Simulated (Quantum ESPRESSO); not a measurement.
Consider ZrCl (P-3m1).

```xyz
4
Lattice="3.3472 0.0000 0.0000 -1.6736 2.8988 0.0000 0.0000 0.0000 9.5681" Properties=species:S:1:pos:R:3 pbc="T T T"
Zr    0.0000    1.9325    3.5294
Zr    1.6736    0.9663    6.0387
Cl    0.0000    1.9325    7.8368
Cl    1.6736    0.9663    1.7313
```

Absorber: atom 1, with 3 Cl at 2.64 Å (pyramidal, site symmetry 3m). Method: Quantum ESPRESSO XSpectra, PBEsol, excited-electron core hole (neutral cell), 12-atom cell with 5.8 Å between holes, 5×5×3 k points, dipole transitions, Lorentzian half width 0.79 eV up to 4 eV, rising linearly to 1.75 eV at 25 eV (not a setting of the program: the run's 0.4 eV curve was folded afterwards with a further Lorentzian).

Q: Predict the near-edge structure at the Zr L₃ edge.

Main maxima up to 30 eV above the zero (height): 2.3 eV (2.92), 10.4 eV (0.71) and 19.1 eV (0.57). At an L edge the dipole rule selects empty d (and weakly s) states on the absorber, and the strong line at the onset measures the empty part of its d band. 

The Zr L₃ spectrum (energy from the energy zero of the input (xe0, at the border of filled and empty states); intensity scaled to a mean of 1 over the first 20 eV; folded afterwards to Lorentzian half width 0.79 eV up to 4 eV, rising linearly to 1.75 eV at 25 eV; the points at xe0, where the cut of filled states can leave a spike, are interpolated; polarised curves are means over the symmetry-equivalent atoms):

| E (eV) | isotropic | ε ⊥ c | ε ∥ c |
| --- | --- | --- | --- |
| -2.0 | 0.28 | 0.28 | 0.28 |
| -1.5 | 0.37 | 0.38 | 0.37 |
| -1.0 | 0.54 | 0.55 | 0.53 |
| -0.5 | 0.86 | 0.87 | 0.84 |
| 0.0 | 1.41 | 1.42 | 1.38 |
| 0.5 | 1.99 | 1.98 | 2.01 |
| 1.0 | 2.37 | 2.32 | 2.45 |
| 1.5 | 2.58 | 2.56 | 2.62 |
| 2.0 | 2.85 | 2.83 | 2.88 |
| 2.5 | 2.87 | 2.81 | 2.99 |
| 3.0 | 2.59 | 2.53 | 2.71 |
| 3.5 | 2.20 | 2.18 | 2.23 |
| 4.0 | 1.64 | 1.67 | 1.59 |
| 4.5 | 1.14 | 1.17 | 1.07 |
| 5.0 | 0.88 | 0.90 | 0.82 |
| 5.5 | 0.77 | 0.79 | 0.72 |
| 6.0 | 0.72 | 0.73 | 0.70 |
| 6.5 | 0.68 | 0.67 | 0.69 |
| 7.0 | 0.64 | 0.63 | 0.67 |
| 7.5 | 0.62 | 0.60 | 0.65 |
| 8.0 | 0.63 | 0.62 | 0.66 |
| 8.5 | 0.66 | 0.65 | 0.68 |
| 9.0 | 0.68 | 0.68 | 0.67 |
| 9.5 | 0.68 | 0.70 | 0.65 |
| 10.0 | 0.70 | 0.72 | 0.65 |
| 10.5 | 0.71 | 0.73 | 0.66 |
| 11.0 | 0.70 | 0.71 | 0.67 |
| 11.5 | 0.70 | 0.70 | 0.68 |
| 12.0 | 0.69 | 0.69 | 0.69 |
| 12.5 | 0.66 | 0.65 | 0.67 |
| 13.0 | 0.61 | 0.60 | 0.62 |
| 13.5 | 0.56 | 0.56 | 0.58 |
| 14.0 | 0.53 | 0.52 | 0.54 |
| 14.5 | 0.51 | 0.51 | 0.51 |
| 15.0 | 0.50 | 0.50 | 0.50 |
| 15.5 | 0.50 | 0.51 | 0.49 |
| 16.0 | 0.51 | 0.52 | 0.50 |
| 16.5 | 0.52 | 0.53 | 0.50 |
| 17.0 | 0.53 | 0.54 | 0.51 |
| 17.5 | 0.54 | 0.55 | 0.52 |
| 18.0 | 0.55 | 0.56 | 0.53 |
| 18.5 | 0.56 | 0.57 | 0.55 |
| 19.0 | 0.57 | 0.57 | 0.56 |
| 19.5 | 0.57 | 0.57 | 0.57 |
| 20.0 | 0.56 | 0.56 | 0.57 |
| 20.5 | 0.56 | 0.55 | 0.57 |
| 21.0 | 0.55 | 0.54 | 0.57 |
| 21.5 | 0.55 | 0.54 | 0.57 |
| 22.0 | 0.55 | 0.54 | 0.57 |
| 22.5 | 0.55 | 0.54 | 0.57 |
| 23.0 | 0.55 | 0.54 | 0.56 |
| 23.5 | 0.54 | 0.53 | 0.55 |
| 24.0 | 0.53 | 0.52 | 0.54 |
| 24.5 | 0.52 | 0.51 | 0.52 |
| 25.0 | 0.51 | 0.50 | 0.51 |
| 25.5 | 0.50 | 0.50 | 0.50 |
| 26.0 | 0.49 | 0.50 | 0.49 |
| 26.5 | 0.49 | 0.49 | 0.48 |
| 27.0 | 0.49 | 0.49 | 0.48 |
| 27.5 | 0.49 | 0.49 | 0.48 |
| 28.0 | 0.49 | 0.49 | 0.48 |
| 28.5 | 0.49 | 0.50 | 0.49 |
| 29.0 | 0.50 | 0.50 | 0.50 |
| 29.5 | 0.50 | 0.50 | 0.51 |
| 30.0 | 0.51 | 0.51 | 0.51 |
| 30.5 | 0.51 | 0.51 | 0.51 |
| 31.0 | 0.51 | 0.51 | 0.52 |
| 31.5 | 0.51 | 0.51 | 0.51 |
| 32.0 | 0.50 | 0.50 | 0.51 |

Only the L₃ part is meant: spin–orbit coupling of the core level isn't computed and the L₂ copy isn't added. The unit cell's mesh shows no gap over 0.35 eV. That is right for a metallic compound; for a small-gap or correlated insulator it would be the fault of the functional or of the assumed magnetic order, and the hole would be screened too well. The holes are only 5.8 Å apart, so the shape is probably not converged with cell size; no larger cell was run here. The structure is a computed Materials Project entry and may be a hypothetical form.

Wall times of the underlying runs (PBEsol, ZrCl, cutoff 46 Ry), all on 4 MPI ranks of Arm Neoverse V2, shared host:

| program | run | atoms | k-mesh | core hole | wall time |
| --- | --- | --- | --- | --- | --- |
| Quantum ESPRESSO's pw.x | SCF | 4 | 9×9×3 | – | 18 s |
| Quantum ESPRESSO's pw.x | SCF | 12 | 5×5×3 | XCH | 68 s |
| Quantum ESPRESSO's xspectra.x | absorption spectrum | 12 | 5×5×3 | XCH | 9.9 min |

Each time is that of one step. Some steps read the files of earlier runs, which need not all be listed here.

[Banner, clock and machine lines of the logs are left out without a mark of their own.]

[Logs are printed without paths, hosts, clocks, repeated set-up lines and the standing remarks that a program may print on its own settings, such as how far it seeks lower states.]

[Hosts, paths, dates, database ids (printed as entryN), source tags and the programs' standing remarks are cut or masked in the printed files.]

[Lists of maxima count a maximum above −3 eV only where it reaches 4 % of the highest in the window and stands out from its surroundings by 2 % of it (1.5 % where it reaches 55 %); shoulders and weaker maxima are passed over, and of the rest the first, up to two pre-edge ones and the few strongest are named.]

[This study's Quantum ESPRESSO runs used version 7.5.]
